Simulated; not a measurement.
### λ, α²F and ρ(T) of YbAs (Fm-3m)

It takes space group Fm-3m (No. 225, cubic). Conventional cell: a = 5.806 Å, b = 5.806 Å, c = 5.806 Å, α = 90.00°, β = 90.00°, γ = 90.00°. Nearest to Yb lie 6 As at 2.90 Å. Nearest to As lie 6 Yb at 2.90 Å. Farther neighbours are not listed.

```xyz
2
Lattice="0.0000 2.9028 2.9028 2.9028 0.0000 2.9028 2.9028 2.9028 0.0000" Properties=species:S:1:pos:R:3 pbc="T T T"
Yb    0.0000    0.0000    0.0000
As    2.9028    2.9028    2.9028
```

| Property | Result |
| --- | --- |
| method | DFT PBE, scalar-relativistic, plane waves, PAW; PAW set soft_1 |
| program | unnamed code |
| settings of one run | cutoff 420 eV, 16×16×16 k-mesh, Methfessel-Paxton occupations, smearing width 0.2 eV, 24×24×24 scattering mesh, 4×4×4 q-mesh, PAW set soft 1 |
| cost | 7 runs, 5.1 min in all on 1 × NVIDIA GB200 with 16 threads of Arm Neoverse V2, shared host (the runs of this entry) |
| notes | In the run quoted no mode is imaginary at the wavevectors of the 4×4×4 mesh; wavevectors off that mesh are interpolated. Only scattering by harmonic phonons counts; impurities, grain boundaries and thermal expansion are left out. The 4f states of Yb are treated as bands, without U; where they hold local moments or sit near the Fermi level, these numbers describe another metal than the real one. |
| run | PBE, q 4×4×4, k 16×16×16, scattering 24×24×24 |
| coupling constant λ | 0.165 |
| log mean phonon energy ħω_log | 12.4 meV |
| states at the Fermi level | 1.73 states/eV/spin/cell |
| resistivity at 300 K | 12.3 μΩ cm |
| Drude plasma energy | 4.00 eV |
| resistivity times mean free path | 9.25 × 10⁻¹⁶ Ω m² |
| Hall coefficient at 300 K | 27 × 10⁻¹¹ m³/C |
| change between its two finest scattering meshes | λ 0 %, resistivity at 300 K 3 % |
| time of that run | 2.4 min |

On the last rung that gave a resistivity at the base settings (q 4×4×4, k 16×16×16, scattering 24×24×24), YbAs (Fm-3m) has λ = 0.16 and a phonon-limited resistivity of 12.3 μΩ cm at 300 K. The Sommerfeld coefficient follows from γ = (π²/3) k_B² N(E_F)(1 + λ) with both spins counted, 9.51 with the factor and 8.17 without (mJ/(mol K²), run with q 4×4×4, k 16×16×16, scattering 24×24×24).

[Logs are printed without paths, hosts, clocks, repeated set-up lines and the standing remarks that a program may print on its own settings, such as how far it seeks lower states.]

[Hosts, paths, dates, database ids (printed as entryN), source tags and the programs' standing remarks are cut or masked in the printed files.]
